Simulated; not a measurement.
# Tc of PW (Pnma) from its phonons

Aim: the phonon-mediated transition temperature of PW (Pnma) at ambient pressure, over a range of μ*. The cell shown first is a relaxed one, from steps not shown here.

Main program and level: unnamed code; DFT PBEsol, scalar-relativistic, plane waves, PAW; PAW set soft_1.

**What experiment says.**

“Superconductivity in the WP single crystal” (2019, arxiv:1901.04662) reports for WP, by electrical resistivity and AC susceptibility (needle-like single crystal grown by chemical vapor transport): superconducting transition temperature (bulk superconducting transition) 0.84 K.

Report form: the programs' logs are mostly left out.

**1. The cell after earlier relaxation steps**

The structure is orthorhombic, space group Pnma (No. 62). The conventional cell has a = 5.688 Å, b = 3.227 Å, c = 6.223 Å, α = 90.00°, β = 90.00°, γ = 90.00°. Nearest to P lie 6 W at 2.46 to 2.53 Å and 2 P at 2.74 Å. Nearest to W lie 6 P at 2.46 to 2.53 Å. Farther neighbours are not listed.

**2. Electron–phonon run: q 2×3×2, k 6×9×4, scattering 8×12×8**

The run that gives the couplings also evaluates McMillan's and Allen and Dynes's formulas and, where asked, the Eliashberg equations, over a range of μ*.

input.yaml reads:

```yaml
crystal:
  lattice:
    - [5.6878416164, 0.0, 0.0]
    - [0.0, 3.2266435202, 0.0]
    - [0.0, 0.0, 6.2228042216]
  atoms:
    - { symbol: P, position: [0.818297603, 0.75, 0.5649239723] }
    - { symbol: P, position: [0.181702397, 0.25, 0.4350760277] }
    - { symbol: P, position: [0.681702397, 0.25, 0.0649239723] }
    - { symbol: P, position: [0.318297603, 0.75, 0.9350760277] }
    - { symbol: W, position: [-0.0132852968, 0.75, 0.1880296913] }
    - { symbol: W, position: [0.0132852968, 0.25, 0.8119703087] }
    - { symbol: W, position: [0.5132852968, 0.25, 0.6880296913] }
    - { symbol: W, position: [0.4867147032, 0.75, 0.3119703087] }
kpoints:
  mp_grid: { grid: [6, 9, 4] }
hamiltonian:
  xc: pbesol
  pseudopotentials: { kind: paw, paw: { folder: soft_1 }, xc_functional: pbe }
scf:
  occupations: { method: methfessel_paxton, width: 0.2 }
output:
  eigenvalues: true
phonons:
  method: dfpt
  qmesh: [2, 3, 2]
  temperatures: { t_max: 1000, t_step: 50 }
  qpath:
    path:
      - [[0.0, 0.0, 0.0], [0.5, 0.0, 0.0], [0.5, 0.5, 0.0], [0.0, 0.5, 0.0], [0.0, 0.0, 0.0], [0.0, 0.0, 0.5], [0.5, 0.0, 0.5], [0.5, 0.5, 0.5], [0.0, 0.5, 0.5], [0.0, 0.0, 0.5]]
      - [[0.5, 0.0, 0.0], [0.5, 0.0, 0.5]]
    npoints: 6
  electrical_resistivity:
    mesh: [8, 12, 8]
    temperatures: [20.0, 50.0, 80.0, 100.0, 150.0, 200.0, 273.0, 300.0, 400.0, 500.0, 600.0, 800.0]
  superconductivity: { mesh: [8, 12, 8] }
```

Run with:

```sh
$ dft run input.yaml --threads 16 --pin off --max-ram 92160MiB --backend cuda --events-out ev --progress --plain --runs-dir out --max-vram 78GiB
```

It took 2 min on 1 × NVIDIA GB200 with 16 threads of Arm Neoverse V2, shared host; peak memory 6.7 GiB; 15 min of CPU time.

Numbers from this step:

```yaml
volume_per_atom: 14.28 Å³/atom
metallic_on_mesh: yes
gap_on_the_k_mesh: 0 eV
zero_point_energy: 0.3724 eV/cell
share_of_imaginary_modes_in_the_plain_interpolation_between_solved_wavevectors: 0
highest_frequency_solved_or_plainly_interpolated: 427.9 cm⁻¹
debye_temperature_second_moment: 515 K
resistivity_at_300_k: 40.54 μΩ cm, mean of the axes
coupling_constant_lambda: 0.4108
density_of_states_at_the_fermi_level: 1.506 states/eV a spin and cell
log_mean_phonon_energy_omega_log: 19.58 meV
transport_coupling_constant_lambda_tr: 0.4084, 0.4273, 0.4234 (xx, yy, zz)
drude_plasma_energy: 4.269, 3.559, 2.839 eV (xx, yy, zz)
resistivity_times_mean_free_path: 12.55, 17.5, 25.93 × 10⁻¹⁶ Ω m² (xx, yy, zz)
second_moment_phonon_energy_omega: 25.19 meV
```

An empty cell: under 1 mK by a formula, or no transition down to the floor of the Eliashberg search. Transition temperatures:

```
  μ*  McMillan Tc (K)  Allen–Dynes Tc (K)  isotropic Fermi-surface Tc (K)  isotropic full bandwidth Tc (K)  anisotropic Fermi-surface Tc (K)  anisotropic full bandwidth Tc (K)  anisotropic narrow window Tc (K)
0.08             1.68                1.71                            1.53                             1.53                              1.62                               1.63                              1.63
 0.1             1.11                1.13                           0.982                            0.985                              1.06                               1.07                              1.07
0.12            0.674               0.684                           0.587                             0.59                             0.652                              0.655                             0.654
0.13            0.506               0.514                           0.439                            0.442                             0.496                                0.5                             0.498
0.14            0.369               0.374                            0.32                            0.323                             0.369                              0.373                             0.371
0.16            0.175               0.177                           0.155                            0.158                             0.188                              0.192                             0.191
 0.2           0.0195              0.0198                               -                                -                                 -                                  -                                 -
```

**3. Coupling and resistivity: q 2×4×2, k 6×12×6, scattering 12×16×8**

The next rung changes the q mesh, which sets the reach of the force constants and couplings; the k mesh of the density and its response; the scattering mesh, which samples the Fermi surface.

Changes to input.yaml since step 2:

```diff
@@ -15,3 +15,3 @@
 kpoints:
-  mp_grid: { grid: [6, 9, 4] }
+  mp_grid: { grid: [6, 12, 6] }
 hamiltonian:
@@ -25,3 +25,3 @@
   method: dfpt
-  qmesh: [2, 3, 2]
+  qmesh: [2, 4, 2]
   temperatures: { t_max: 1000, t_step: 50 }
@@ -33,4 +33,4 @@
   electrical_resistivity:
-    mesh: [8, 12, 8]
+    mesh: [12, 16, 8]
     temperatures: [20.0, 50.0, 80.0, 100.0, 150.0, 200.0, 273.0, 300.0, 400.0, 500.0, 600.0, 800.0]
-  superconductivity: { mesh: [8, 12, 8] }
+  superconductivity: { mesh: [12, 16, 8] }
```

It took 3 min on 1 × NVIDIA GB200 with 16 threads; peak memory 8.3 GiB; 23 min of CPU time.

This step gave:

* zero point energy: 0.3713 eV/cell
* highest frequency, solved or plainly interpolated: 426.9 cm⁻¹
* Debye temperature (second moment): 513 K
* resistivity at 300 K: 40.07 μΩ cm, mean of the axes
* coupling constant λ: 0.4251
* density of states at the Fermi level: 1.566 states/eV a spin and cell
* log mean phonon energy ħω_log: 19.4 meV
* transport coupling constant λ_tr: 0.4248, 0.4422, 0.4307 (xx, yy, zz)
* Drude plasma energy: 4.292, 3.815, 2.804 eV (xx, yy, zz)
* resistivity times mean free path: 12.09, 16.03, 26.88 × 10⁻¹⁶ Ω m² (xx, yy, zz)
* second-moment phonon energy ħω₂: 24.99 meV

An empty cell: under 1 mK by a formula, or no transition down to the floor of the Eliashberg search. Transition temperatures:

```
  μ*  McMillan Tc (K)  Allen–Dynes Tc (K)  isotropic Fermi-surface Tc (K)  isotropic full bandwidth Tc (K)  anisotropic Fermi-surface Tc (K)  anisotropic full bandwidth Tc (K)  anisotropic narrow window Tc (K)
0.08             1.93                1.97                            1.77                             1.78                              1.87                               1.88                              1.88
 0.1             1.31                1.34                            1.17                             1.17                              1.26                               1.26                              1.26
0.12            0.831               0.844                           0.724                            0.724                             0.797                              0.798                             0.799
0.13            0.639               0.649                           0.554                            0.553                             0.619                              0.618                              0.62
0.14            0.478               0.486                           0.414                            0.412                             0.471                               0.47                             0.471
0.16            0.243               0.246                           0.213                            0.211                             0.254                              0.253                             0.254
 0.2           0.0346               0.035                               -                                -                                 -                                  -                                 -
```

The Eliashberg function α²F has structure finer than the step of the table below, so its rows give means over 2 meV, whole bins alone (the curve runs from 0.207 to 52.8 meV). Peaks (meV: height): α²F 12.6: 0.251, 18.4: 0.396, 19.2: 0.434, 38.7: 0.274, 49.5: 0.240; α²F tr 12.6: 0.278, 18.4: 0.415, 19.2: 0.443, 38.7: 0.256, 49.5: 0.250.

Table of Eliashberg function α²F by phonon energy; means over each step:

```
phonon energy (meV)      α²F   α²F tr
                  2   1.9e-4   4.1e-5
                  4  0.00153   8.0e-4
                  6  0.00498  0.00395
                  8   0.0134   0.0123
                 10   0.0365   0.0360
                 12    0.163    0.179
                 14    0.187    0.201
                 16    0.173    0.184
                 18    0.301    0.311
                 20    0.293    0.295
                 22    0.163    0.159
                 24   0.0212   0.0183
                 26        0        0
                 28        0        0
                 30        0        0
                 32        0        0
                 34        0        0
                 36  0.00515  0.00670
                 38    0.193    0.201
                 40    0.179    0.157
                 42   0.0794   0.0758
                 44   0.0721   0.0714
                 46   0.0788   0.0729
                 48    0.130    0.120
                 50    0.182    0.181
```

The Eliashberg function α²F has structure finer than the step of the table below, so its rows give means over 2 meV, whole bins alone (the curve runs from 0.207 to 52.8 meV). Peaks (meV: height): α²F 12.6: 0.251, 18.4: 0.396, 19.2: 0.434, 38.7: 0.274, 49.5: 0.240; P 38.7: 0.254, 39.5: 0.186, 40.8: 0.181, 49.5: 0.227, 50.7: 0.184; W 12.6: 0.232, 18.4: 0.377, 19.2: 0.408, 20.9: 0.258.

The Eliashberg function α²F by phonon energy; means over each step:

```
phonon energy (meV)      α²F        P        W
                  2   1.9e-4   2.6e-5   1.6e-4
                  4  0.00153   2.1e-4  0.00134
                  6  0.00498   6.6e-4  0.00430
                  8   0.0134  0.00172   0.0117
                 10   0.0365  0.00417   0.0323
                 12    0.163   0.0140    0.149
                 14    0.187   0.0130    0.174
                 16    0.173   0.0117    0.162
                 18    0.301   0.0150    0.286
                 20    0.293   0.0144    0.279
                 22    0.163  0.00523    0.158
                 24   0.0212   5.4e-4   0.0207
                 26        0        0        0
                 28        0        0        0
                 30        0        0        0
                 32        0        0        0
                 34        0        0        0
                 36  0.00515  0.00463   5.2e-4
                 38    0.193    0.177   0.0160
                 40    0.179    0.168   0.0113
                 42   0.0794   0.0736  0.00578
                 44   0.0721   0.0676  0.00447
                 46   0.0788   0.0743  0.00453
                 48    0.130    0.124  0.00637
                 50    0.182    0.173  0.00917
```

Anisotropic full-bandwidth solution, weighted at the Fermi level. Gaps:

```
 mu*   T (K)  mean gap (meV)  5 % (meV)  95 % (meV)  mean Z
 0.1   0.315           0.187      0.152       0.225    1.42
 0.1    0.63           0.179      0.145       0.215    1.42
 0.1   0.945           0.144      0.117       0.173    1.42
 0.1    1.13          0.0975      0.079       0.117    1.43
0.13   0.155          0.0909     0.0707       0.112    1.43
0.13   0.309          0.0866     0.0674       0.107    1.43
0.13   0.464          0.0698     0.0543      0.0862    1.43
0.13   0.556          0.0472     0.0367      0.0582    1.43
0.16  0.0631          0.0367      0.027      0.0467    1.43
0.16   0.126          0.0349     0.0257      0.0445    1.43
0.16   0.189          0.0281     0.0206      0.0357    1.43
0.16   0.227          0.0189     0.0139      0.0241    1.43
```

The dTc/da2F by phonon energy:

```
phonon energy (meV)  dTc/da2F (K/meV)
                2.5                 -
                5.0              2.67
                7.5              2.03
               10.0              1.64
               12.5              1.37
               15.0              1.18
               17.5              1.03
               20.0             0.913
               22.5             0.817
               25.0             0.738
               27.5             0.673
               30.0             0.615
               32.5             0.567
               35.0             0.525
               37.5             0.487
               40.0             0.454
               42.5             0.425
               45.0             0.399
               47.5             0.376
               50.0             0.354
               52.5             0.335
```

Share of the Fermi-level states against lambda of a state:

```
lambda of a state  share of the Fermi-level states
           0.3390                           0.0052
           0.3490                           0.0388
           0.3580                             0.01
           0.3680                           0.0744
           0.3780                           0.0841
           0.3880                            0.092
           0.3980                            0.085
           0.4070                           0.0706
           0.4170                           0.0458
           0.4270                           0.0542
           0.4370                           0.0499
           0.4460                           0.0859
           0.4560                           0.0694
           0.4660                           0.0411
           0.4760                           0.0833
           0.4860                           0.0074
           0.4950                           0.0342
           0.5050                           0.0238
           0.5150                           0.0195
           0.5250                           0.0101
           0.5350                           0.0013
           0.5440                           0.0105
           0.5540                           0.0033
           0.5640                                0
```

**4. Outcome**

| Item | Value |
| --- | --- |
| meshes | q 2×4×2, k 6×12×6, scattering 12×16×8 |
| coupling constant λ | 0.425 |
| log mean phonon energy ħω_log | 19.4 meV |
| Allen–Dynes Tc at μ* = 0.1 | 1.34 K |
| Allen–Dynes Tc at μ* = 0.13 | 0.649 K |
| anisotropic Eliashberg Tc at μ* = 0.1 | 1.26 K |
| anisotropic Eliashberg Tc at μ* = 0.13 | 0.618 K |

In words: In the last run (PBEsol, q 2×4×2, k 6×12×6, scattering 12×16×8), with λ = 0.43 and ħω_log = 19.4 meV, Tc at μ* = 0.13 is 0.64 K by McMillan's formula, 0.65 K by Allen and Dynes's and 0.62 K by the anisotropic Eliashberg equations. Allen and Dynes's formula meets the measured 0.84 K at μ* near 0.12. Raising μ* from 0.10 to 0.16 lowers the Allen–Dynes value from 1.3 to 0.25 K. The mean gap at a quarter of Tc gives 2Δ/k_B Tc = 3.41, against 3.53 in weak-coupling theory. The gap spreads from 0.071 to 0.11 meV over nine tenths of the Fermi surface. By the run's own test λ is not converged in the fine mesh: it moves by 2 % between the two finest, and by up to 15 % in the other runs. The run's transport test calls it not converged in the mesh; ρ(300 K) moves by 16 % in the component that moves most. λ of these runs moves by 2 to 15 % between their two finest meshes, and Tc by more, so small gaps between the runs or to the measured value rank nothing. Over the runs, λ takes the values 0.411 and 0.425, in the order shown. No spin–orbit coupling, which matters for W. μ* is a typed number, phonons are harmonic, and spin fluctuations are left out; at μ* = 0.13 McMillan's formula turns 1 % in λ into about 6.8 % in Tc.

Calculation against experiment:

| quantity | measured | Allen–Dynes, PBEsol, q 2×3×2, fine 8×12×8 | Eliashberg, PBEsol, q 2×3×2, fine 8×12×8 | Allen–Dynes, PBEsol, q 2×4×2, fine 12×16×8 | Eliashberg, PBEsol, q 2×4×2, fine 12×16×8 |
| --- | --- | --- | --- | --- | --- |
| superconducting transition temperature (μ* = 0.13) (kelvin) | 0.84 | 0.51 (-38.8 %) | 0.50 (-40.5 %) | 0.65 (-22.7 %) | 0.62 (-26.4 %) |

Measured values from arxiv:1901.04662 (2019).

Verdict: For the superconducting transition temperature, of the levels listed nearest comes Allen–Dynes, PBEsol, q 2×4×2, fine 12×16×8 (-22.7 %, a clear miss) and farthest Eliashberg, PBEsol, q 2×3×2, fine 8×12×8 (-40.5 %, a clear miss). Limits of convergence are named above.

[Logs are printed without paths, hosts, clocks, repeated set-up lines and the standing remarks that a program may print on its own settings, such as how far it seeks lower states.]

[Hosts, paths, dates, database ids (printed as entryN), source tags and the programs' standing remarks are cut or masked in the printed files.]
